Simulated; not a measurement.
## Screening in B2O3 (Cmc2_1)

How strongly does B2O3 (Cmc2_1) screen? Routes: perturbation theory, a sum over states and the RPA step of G0W0.

Main program and level: unnamed code; linear response on LDA, plane waves, PAW.

This is a report of a sequence of runs, with most program output left out.

## Step 1: Starting point

It takes space group Cmc2_1 (No. 36, orthorhombic). The conventional cell has a = 7.817 Å, b = 4.618 Å, c = 4.133 Å, α = 90.00°, β = 90.00°, γ = 90.00°. Nearest to B lie 4 O at 1.38 to 1.51 Å. Nearest to O lie 2 B at 1.38 Å. Nearest to O lie 3 B at 1.50 to 1.51 Å. Farther neighbours and most contacts between anions are not listed.

The cell and positions are those that the Materials Project relaxed with its own functionals (PBE, PBE+U or r2SCAN), kept fixed.

## Step 2: Response to a homogeneous field

ε∞ sets how strongly the crystal screens. Perturbation theory gives it with local fields and without a sum over empty bands.

This step: dielectric response by perturbation theory, LDA, plane waves, PAW; PAW set soft_1.

File input.yaml:

```yaml
crystal:
  lattice:
    - [3.9086529575, -2.3092248122, 0.0]
    - [3.9086529575, 2.3092248122, 0.0]
    - [0.0, 0.0, 4.1334285]
  atoms:
    - { symbol: B, position: [0.32444873, 0.00555993, 0.43220547] }
    - { symbol: B, position: [0.67555127, 0.99444007, 0.93220547] }
    - { symbol: B, position: [0.00555993, 0.32444873, 0.93220547] }
    - { symbol: B, position: [0.99444007, 0.67555127, 0.43220547] }
    - { symbol: O, position: [0.24511893, 0.75488107, 0.49981437] }
    - { symbol: O, position: [0.75488107, 0.24511893, 0.99981437] }
    - { symbol: O, position: [0.66052302, 0.92112219, 0.58158635] }
    - { symbol: O, position: [0.33947698, 0.07887781, 0.08158635] }
    - { symbol: O, position: [0.92112219, 0.66052302, 0.08158635] }
    - { symbol: O, position: [0.07887781, 0.33947698, 0.58158635] }
kpoints:
  mp_grid: { grid: [6, 6, 6] }
hamiltonian:
  xc: lda
  pseudopotentials: { kind: paw, paw: { folder: soft_1 }, xc_functional: pbe }
scf:
  occupations: { method: fixed }
dielectric: {}
```

Launch:

```
dft run input.yaml --threads 3 --pin off --max-ram 92160MiB --backend cuda --events-out ev --progress --plain --runs-dir out --devices 1 --max-vram 13GiB
```

Elapsed: 32 s, on 1 × NVIDIA H100 80GB HBM3 (shared by 6 runs) with 3 threads of AMD EPYC 7R13 (Zen 3), shared host; peak memory 1.6 GiB.

One over ε∞ averages 0.33, somewhat over the quarter of exact exchange in PBE0.

High-frequency dielectric tensor:

```
3.11 0.00 0.00
0.00 2.97 0.00
0.00 0.00 3.01
```

Born effective charge (e), principal values of the symmetric part by kind of site:

| atom | atoms with these values | low | middle | high | mean |
| --- | --- | --- | --- | --- | --- |
| B1 | 4 | 2.38 | 2.48 | 2.88 | 2.58 |
| O5 | 2 | -2.98 | -1.13 | -1.06 | -1.72 |
| O7 | 4 | -2.21 | -2.02 | -0.94 | -1.72 |

In full for O7:

```
-1.39  0.51 -0.39
 0.52 -1.85 -0.10
-0.25 -0.16 -1.93
```

## Step 3: Independent-particle spectrum

The independent-particle spectrum shows where the oscillator strength lies, before excitons and local fields.

This step: independent-particle optics on LDA, plane waves, PAW; PAW set soft_1.

input.yaml: that of step 2 with these lines changed.

```diff
@@ -23,2 +23,4 @@
   occupations: { method: fixed }
-dielectric: {}
+  n_extra_bands: 51
+output:
+  optics: { e_range: [0, 25], de: 0.1, sigma: 0.2 }
```

Elapsed: 40 s, on 1 × NVIDIA H100 80GB HBM3 (shared by 6 runs) with 3 threads; peak memory 1.9 GiB; 1.8 min of CPU time.

Numbers from this step:

```yaml
eps_infinity_without_local_fields_xx_yy_zz: 3.228, 3.112, 3.128
electrons_in_the_f_sum_xx_yy_zz: 34.43, 33.53, 33.59
bands_in_the_explicit_sum_the_static_value_is_completed_to_all_bands: 75
```

The sum gives ε∞ = 3.23, 3.11 and 3.13 without local fields.

Independent particles, no local fields, Gaussian width 0.2 eV. The ε₂ by photon energy; read off at these points:

| photon energy (eV) | xx | yy | zz |
| --- | --- | --- | --- |
| 8.0 | 0 | 0 | 0 |
| 9.0 | 2.34 | 0.380 | 0.312 |
| 9.7 | 5.92 | 1.46 | 1.71 |
| 10.0 | 5.45 | 2.10 | 2.35 |
| 11.0 | 3.52 | 4.24 | 2.87 |
| 12.0 | 3.04 | 3.88 | 3.95 |
| 13.0 | 2.40 | 3.81 | 3.93 |
| 13.7 | 2.71 | 4.89 | 5.86 |
| 14.0 | 2.97 | 5.12 | 5.84 |
| 14.4 | 3.11 | 5.76 | 5.53 |
| 15.0 | 4.22 | 5.10 | 5.37 |
| 16.0 | 3.43 | 3.51 | 4.08 |
| 17.0 | 3.19 | 3.32 | 2.64 |
| 18.0 | 2.60 | 2.77 | 2.57 |
| 19.0 | 2.57 | 2.21 | 2.12 |
| 19.8 | 3.12 | 1.73 | 1.92 |
| 20.0 | 3.04 | 1.53 | 2.13 |
| 21.0 | 1.92 | 1.54 | 2.02 |
| 22.0 | 1.21 | 1.19 | 1.12 |
| 23.0 | 1.14 | 1.04 | 0.963 |
| 24.0 | 1.34 | 0.988 | 0.910 |
| 25.0 | 1.03 | 0.985 | 0.811 |

The loss function has structure finer than the step of the table below, so its rows give means over 1 eV, whole bins alone (the curve runs from 0 to 25 eV). Peaks (eV: height): xx 23.2: 0.889; yy 24.1: 1.01.

Independent particles, no local fields, Gaussian width 0.2 eV. Table of loss function by photon energy; means over each step:

| photon energy (eV) | xx | yy | zz |
| --- | --- | --- | --- |
| 8 | 3.3e-5 | 5.4e-5 | 1.6e-5 |
| 9 | 0.0344 | 0.0140 | 0.0149 |
| 10 | 0.136 | 0.0503 | 0.0630 |
| 11 | 0.211 | 0.105 | 0.0949 |
| 12 | 0.220 | 0.138 | 0.107 |
| 13 | 0.225 | 0.140 | 0.120 |
| 14 | 0.185 | 0.149 | 0.146 |
| 15 | 0.206 | 0.202 | 0.187 |
| 16 | 0.256 | 0.283 | 0.248 |
| 17 | 0.286 | 0.316 | 0.354 |
| 18 | 0.357 | 0.357 | 0.385 |
| 19 | 0.371 | 0.393 | 0.450 |
| 20 | 0.335 | 0.583 | 0.456 |
| 21 | 0.449 | 0.663 | 0.430 |
| 22 | 0.716 | 0.793 | 0.659 |
| 23 | 0.820 | 0.928 | 0.989 |
| 24 | 0.808 | 0.963 | 1.08 |

Independent particles, no local fields, Gaussian width 0.2 eV. The ε₁ by photon energy:

| photon energy (eV) | xx | yy | zz |
| --- | --- | --- | --- |
| 0 | 3.18 | 3.06 | 3.08 |
| 1 | 3.19 | 3.07 | 3.09 |
| 2 | 3.23 | 3.10 | 3.12 |
| 3 | 3.30 | 3.16 | 3.18 |
| 4 | 3.41 | 3.25 | 3.26 |
| 5 | 3.57 | 3.37 | 3.39 |
| 6 | 3.82 | 3.55 | 3.57 |
| 7 | 4.24 | 3.83 | 3.84 |
| 8 | 5.09 | 4.30 | 4.31 |
| 9 | 8.41 | 5.38 | 5.58 |
| 10 | 3.19 | 6.09 | 5.80 |
| 11 | 1.88 | 4.60 | 4.58 |
| 12 | 2.07 | 3.51 | 4.68 |
| 13 | 2.17 | 3.65 | 4.17 |
| 14 | 2.65 | 2.82 | 2.42 |
| 15 | 1.98 | 0.411 | 0.622 |
| 16 | 1.09 | 0.322 | -0.416 |
| 17 | 0.910 | -0.218 | -0.375 |
| 18 | 0.155 | 0.0430 | 0.0478 |
| 19 | 0.495 | -0.923 | -0.265 |
| 20 | -0.165 | -0.529 | 0.241 |
| 21 | -0.679 | -0.0678 | -0.644 |
| 22 | -0.412 | -0.342 | -0.740 |
| 23 | -0.158 | 0.0728 | -0.198 |
| 24 | -0.158 | 0.0409 | -0.0965 |
| 25 | -0.0315 | 0.101 | 0.0135 |

## Step 4: RPA screening from the G0W0 run

G0W0 replaces the xc potential by the self-energy, built once from these orbitals. Only a window of levels is corrected, while the sums run over the empty bands that the input names. This step takes PAW set soft_1 files.

This step: G0W0 on LDA, plane waves, PAW; PAW set soft_1.

input.yaml: that of step 3 with these lines changed.

```diff
@@ -23,4 +23,7 @@
   occupations: { method: fixed }
-  n_extra_bands: 51
-output:
-  optics: { e_range: [0, 25], de: 0.1, sigma: 0.2 }
+gw:
+  n_empty_bands: 409
+  ecut_chi: 180.0
+  qp_bands: [v3, c3]
+  qp_kpoints: band_edges
+  screening: { model: contour_deformation }
```

Run time: 4.9 min. Hardware: 1 × NVIDIA H100 80GB HBM3 (shared by 6 runs) with 3 threads; peak memory 3.1 GiB; 9 min of CPU time.

This step gave:

```yaml
bands_summed: 433
rpa_eps_infinity_on_this_mesh_eigenvalues: 2.867, 2.912, 3.018
plane_waves_in_the_screening_matrix: 405
g0w0_gap_on_the_mesh: 11.27 eV
k_of_the_valence_top: 0.1667, -0.1667, 0.3333
k_of_the_conduction_bottom: 0, 0, 0
starting_gap_on_the_mesh: 8.388 eV
least_direct_g0w0_gap_on_the_computed_points: 11.55 eV
```

The gap on the mesh goes from 8.39 eV to 11.27 eV, a correction of +2.89 eV. Between the two edge states, bare exchange in place of the xc potential would open the gap by 11.53 eV, and correlation takes back 8.64 eV.

Mean over the mesh in bins of 0.25 1/Å. Table of static inverse dielectric function, diagonal by length of q+G:

| length of q+G (Å⁻¹) | static inverse dielectric function, diagonal |
| --- | --- |
| 0.32 | 0.355 |
| 0.54 | 0.377 |
| 0.78 | 0.410 |
| 1.01 | 0.450 |
| 1.26 | 0.495 |
| 1.50 | 0.540 |
| 1.75 | 0.585 |
| 2.00 | 0.629 |
| 2.25 | 0.670 |
| 2.50 | 0.708 |
| 2.75 | 0.742 |
| 3.01 | 0.773 |
| 3.25 | 0.800 |
| 3.50 | 0.825 |
| 3.75 | 0.845 |
| 4.00 | 0.864 |
| 4.25 | 0.880 |
| 4.50 | 0.894 |
| 4.75 | 0.907 |
| 5.00 | 0.918 |
| 5.25 | 0.929 |
| 5.50 | 0.939 |
| 5.75 | 0.948 |
| 6.00 | 0.956 |
| 6.25 | 0.963 |
| 6.50 | 0.969 |
| 6.75 | 0.974 |

## Step 5: The values together

Times are wall times on 1 × NVIDIA H100 80GB HBM3 (shared by 6 runs) with 3 threads of AMD EPYC 7R13 (Zen 3), shared host, good to a factor of about two.

| method | mesh | ε∞, low | middle | high | mean | time |
| --- | --- | --- | --- | --- | --- | --- |
| perturbation theory (local fields and xc kernel) | 6×6×6 | 2.97 | 3.01 | 3.11 | 3.03 | 32 s |
| sum over states (no local fields) | 6×6×6 | 3.11 | 3.13 | 3.23 | 3.16 | 40 s |
| RPA with local fields, on the GW mesh | 6×6×6 | 2.87 | 2.91 | 3.02 | 2.93 | 4.9 min |

## Step 6: Outcome

```yaml
perturbation_theory_local_fields_and_xc_kernel: 2.97, 3.01, 3.11
sum_over_states_no_local_fields: 3.11, 3.13, 3.23
rpa_with_local_fields_on_the_gw_mesh: 2.87, 2.91, 3.02
```

**Reading.** Mean Born effective charge: B1 2.58, O5 -1.72, O7 -1.72 e. The most distinct maxima of the ε₂ (xx) lie at 9.7 and 15.0 eV, the highest at 9.7 eV. The loss function (xx) has a distinct peak at 23.2 eV. The sum without local fields gives 3.16 in the mean against 3.03 by perturbation theory; local fields lower ε∞ and the xc kernel gives part of it back, though the sum also carries the error of its own mesh. The RPA values on the 6×6×6 mesh average 0.97 times those of perturbation theory (means 2.93 and 3.03). Without the xc kernel RPA should lie a little lower, as the mean does. LDA usually puts the gap too low, which tends to raise ε∞. Ions are clamped, so the lattice part of the static constant is not in these numbers.

[Paths, hosts, dates, memory and timing lines, banners, echoed tables and standing remarks are left out of the program output.]

[Logs are printed without paths, hosts, clocks, repeated set-up lines and the standing remarks that a program may print on its own settings, such as how far it seeks lower states.]

[Runs of the session that timed out or met a known fault of the program may be left out.]

[Cells called generated may have been cut or substituted from an entry of the Crystallography Open Database or the Materials Project.]

[Hosts, paths, dates, database ids (printed as entryN), source tags and the programs' standing remarks are cut or masked in the printed files.]
